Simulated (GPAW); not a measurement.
# CaO2 (I4/mmm): G0W0 with GPAW, start to end, part 2 of 2

Aim: the G0W0 gap of CaO2 (I4/mmm) on LDA, step by step.

GPAW 26.7.0; LDA and many-body steps on it, plane waves. Known limits of the many-body steps: not at the basis limit; coarse k mesh.

So far. Step 3 (Bands along the symmetry lines): The gap is 2.730 eV, −0.017 eV from the run before at this level. Step 4 (Empty states on the mesh, 4×4×4 mesh, 52 bands): On this mesh the gap is 2.908 eV. The earlier step found 2.747 eV, so this mesh misses an edge.

## (5) Screening and self-energy, 4×4×4 mesh, 42 bands, screening to 65 eV

G0W0 replaces the xc potential by the self-energy, built once from these orbitals. Only a window of levels is corrected, while the sums run over the empty bands that the input names.

This step: G0W0 on LDA, plane waves, PAW.

run.py

```python
import json
import numpy as np
from gpaw.mpi import world
from gpaw.response.g0w0 import G0W0

gw = G0W0('full.gpw',
    filename='gw',
    kpts=[0, 4, 12],
    bands=(9, 13),
    ecut=65,
    nbands=42,
    integrate_gamma='WS',
    ppa=True)
gw.calculate()
res = {mode: {k: v for k, v in r.items() if k != 'sigma_eskwn'}
       for mode, r in gw.all_results.items()}

if world.rank == 0:
    with open('result.json', 'w') as f:
        json.dump(res, f, default=lambda x: x.tolist())
```

The run is started by

```sh
> mpirun -n 4 gpaw python run.py
```

Numbers of over 12 decimals in the logs are rounded to 6 here.

Log:

```text
Using integrator: PointIntegrator
FrequencyGridDescriptor(from 0.000+0.000j to 0.000+27.211j eV, 2 points)
Nonperiodic BCs:  [False False False]
Using integrator: PointIntegrator
FrequencyGridDescriptor(from 0.000+0.000j to 0.000+27.211j eV, 2 points)
Nonperiodic BCs:  [False False False]
  ___  _ _ _
 |   || | | |
 | | || | | |
 |__ ||_____|
 |___|

BZ k-points: Symmetries present (total): 16

  [... matrices ...]
64 k-points: 4 x 4 x 4 Monkhorst-Pack grid + [1/8,1/8,1/8]
13 k-points in the irreducible part of the Brillouin zone
       k-points in crystal coordinates                weights
   0:     0.00000000    0.00000000    0.00000000          1/64
   1:     0.25000000   -0.25000000    0.00000000          4/64
   2:     0.25000000   -0.25000000    0.25000000          4/64
   3:     0.25000000    0.00000000    0.00000000          8/64
   4:     0.25000000    0.25000000   -0.25000000          2/64
   5:     0.25000000    0.25000000    0.25000000          2/64
   6:     0.50000000    0.00000000    0.25000000          8/64
   7:     0.50000000    0.00000000    0.50000000          4/64
   8:     0.50000000    0.25000000    0.25000000         16/64
   9:     0.50000000    0.25000000    0.50000000          8/64
          ...
  12:     0.50000000    0.50000000    0.50000000          1/64

Distributing spins, k-points and bands (1 x 3 x 4) over 4 processes
Number of blocks: 1

Quasi particle states:
k-points (IBZ indices): [0, 4, 12]
Band range: (9, 13)
  [... matrices ...]
Computational parameters:
Plane wave cut-off: 65 eV
Number of bands: 42
Coulomb cutoff: None
Broadening: 0.1 eV

fxc modes: GW
Kernel: RPA
Using Godby-Needs plasmon-pole approximation:
  Fitting energy: i*E0, E0 = 1.000 Hartree
Summing all q:

Calculating screened Coulomb potential
No Coulomb truncation
FrequencyGridDescriptor(from 0.000+0.000j to 0.000+27.211j eV, 2 points)
Removing empty qpoint cache files...

Calculating chi0 body with:
    Ground state adapter containing:
    Number of spins: 1
    Number of kpoints: 64
    Number of irreducible kpoints: 13
    Number of completely occupied states: 11
    Number of partially occupied states: 11
    Occupied states memory: 2.3203125 M / cpu

    Linear response parametrization:
    q_c: [0.0, 0.0, 0.0]
    Number of frequency points: 2
    Planewave cutoff: 65.0
    Number of bands: 42
    Number of planewaves: 37
    Broadening (eta): 1e-06
    comm.size: 4
    kncomm.size: 4
    blockcomm.size: 1

    Memory estimate of potentially large arrays:
        chi0_wGG: 0.041779 M / cpu
Integrating chi0 body.

Symmetries of q_c:
    Direct symmetries (Uq -> q): 16
    Indirect symmetries (TUq -> q): 0
In total 16 allowed symmetries.

  [... matrices ...]
13 groups of equivalent kpoints. 79.6875% reduction.

Integral kind: response function
Integrating chi0 head and wings.

Symmetries of q_c:
    Direct symmetries (Uq -> q): 16
    Indirect symmetries (TUq -> q): 0
In total 16 allowed symmetries.

  [... matrices ...]
13 groups of equivalent kpoints. 79.6875% reduction.

Integral kind: response function wings

Calculating chi0 body with:
    Ground state adapter containing:
    Number of spins: 1
    Number of kpoints: 64
    Number of irreducible kpoints: 13
    Number of completely occupied states: 11
    Number of partially occupied states: 11
    Occupied states memory: 2.3203125 M / cpu

    Linear response parametrization:
[... the further q-points ...]

Results:
f:      Occupation numbers
eps:     KS-eigenvalues [eV]
vxc:     KS vxc [eV]
exx:     Exact exchange [eV]
sigma:   Self-energies [eV]
dsigma:  Self-energy derivatives
Z:       Renormalization factors
qp:      QP-energies [eV]

k-point 0 (0): (0.000, 0.000, 0.000)                GW
band       f     eps     vxc     exx   sigma  dsigma       Z      qp
                                                                   GW
   9   1.000   3.869 -19.742 -25.346   4.716  -0.255   0.797   3.161
  10   1.000   3.869 -19.742 -25.346   4.716  -0.255   0.797   3.161
  11   0.000   8.555 -14.399  -7.079  -4.028  -0.173   0.852  11.361
  12   0.000   9.425 -22.223 -14.053  -4.237  -0.289   0.776  12.477

k-point 1 (4): (0.250, 0.250, -0.250)                GW
band       f     eps     vxc     exx   sigma  dsigma       Z      qp
                                                                   GW
   9   1.000   4.482 -20.700 -26.225   4.769  -0.257   0.796   3.880
  10   1.000   4.482 -20.700 -26.225   4.769  -0.257   0.796   3.880
  11   0.000   7.927 -19.194 -12.312  -3.728  -0.229   0.814  10.494
  12   0.000   8.230 -13.910  -6.842  -3.950  -0.171   0.854  10.894

k-point 2 (12): (0.500, 0.500, 0.500)                GW
band       f     eps     vxc     exx   sigma  dsigma       Z      qp
                                                                   GW
   9   1.000   5.019 -21.534 -27.003   4.819  -0.255   0.797   4.502
  10   1.000   5.019 -21.534 -27.003   4.819  -0.255   0.797   4.502
  11   0.000   7.946 -13.550  -6.672  -3.888  -0.169   0.856  10.504
  12   0.000   7.952 -19.783 -12.929  -3.757  -0.236   0.809  10.459
```

Run time: 21 s. Hardware: 4 MPI ranks of Arm Neoverse V1, shared host; peak memory 1.2 GiB; 83 s of CPU time.

This step gave:

```yaml
g0w0_gap_on_the_points_computed: 5.957 eV
least_direct_g0w0_gap_on_the_computed_points: 5.957 eV
z_at_the_valence_top: 0.7967
z_at_the_conduction_bottom: 0.8093
starting_gap_on_the_mesh: 2.908 eV
k_of_the_valence_top: 0.5, 0.5, 0.5
k_of_the_conduction_bottom: 0.5, 0.5, 0.5
```

The gap on the mesh goes from 2.91 eV to 5.96 eV, a correction of +3.05 eV. The start differs from the 2.75 eV found before because the two sample other k points.

Limits: finite bands, cutoff and mesh; coarse k mesh. v1 is the top filled band, c1 the lowest empty one. The levels before and after the correction (eV, zero at the valence-band top of each column):

|  | conduction bottom | valence top |
| --- | --- | --- |
| Kohn-Sham | 2.91 | 0.00 |
| G0W0 | 5.96 | 0.00 |

|  | level | energy (eV) |
| --- | --- | --- |
| Kohn-Sham | (0.5 0.5 0.5) v2-v1 | 0.000 |
| Kohn-Sham | (0.5 0.5 0.5) c1 | 2.927 |
| Kohn-Sham | (0.5 0.5 0.5) c2 | 2.932 |
| G0W0 | (0.5 0.5 0.5) v2-v1 | 0.000 |
| G0W0 | (0.5 0.5 0.5) c1 | 6.002 |
| G0W0 | (0.5 0.5 0.5) c2 | 5.957 |

## (6) Where the time went

Times are wall times on 4 MPI ranks of Arm Neoverse V1, shared host, good to a factor of about two.

| step | time | share | memory (GiB) |
| --- | --- | --- | --- |
| ground state | 15 s | 27 % | 0.67 |
| bands along the symmetry lines | 11 s | 19 % | 0.71 |
| empty states on the mesh | 11 s | 18 % | 0.69 |
| screening and self-energy | 21 s | 36 % | 1.2 |

## (7) Outcome

| Property | Result |
| --- | --- |
| LDA gap | 2.73 eV, indirect |
| G0W0 gap on the mesh | 5.96 eV |
| G0W0 gap over the zone (rigid shift) | 5.78 eV |
| GW settings | 4×4×4 mesh, 42 bands, screening to 65 eV, Godby-Needs plasmon pole |
| known limits | not at the basis limit; coarse k mesh |

What this shows: G0W0 moves the gap on the mesh from 2.91 eV to 5.96 eV (+3.05 eV), with Z of 0.80 and 0.81 at the edges. The mesh misses the band edges by 0.18 eV in all; a rigid shift gives 5.78 eV for the zone. Only 3 of the mesh's irreducible points were corrected, so a valley elsewhere could overtake. Bands and cutoff are finite, so the gap is not at the basis limit. The miss can reach some tenths of an eV and take either sign; the mesh is an error of its own. These stock PAW sets were not made for GW. In the G0W0 run levels were corrected at 3 k points alone, so a gap called «on the mesh» is the least over those, and an edge elsewhere would be missed. A denser mesh or path gives a starting gap of 2.73 eV: the GW mesh misses a band edge, so its gaps are not the fundamental one. The 4×4×4 mesh is coarse for this cell, which bears on the long-range parts of exchange and screening.

[Paths, hosts, dates, memory and timing lines, banners, echoed tables and standing remarks are left out of the program output.]

[Logs are printed without paths, hosts, clocks, repeated set-up lines and the standing remarks that a program may print on its own settings, such as how far it seeks lower states.]

[Runs of the session that timed out or met a known fault of the program may be left out.]

[Hosts, paths, dates, database ids (printed as entryN), source tags and the programs' standing remarks are cut or masked in the printed files.]
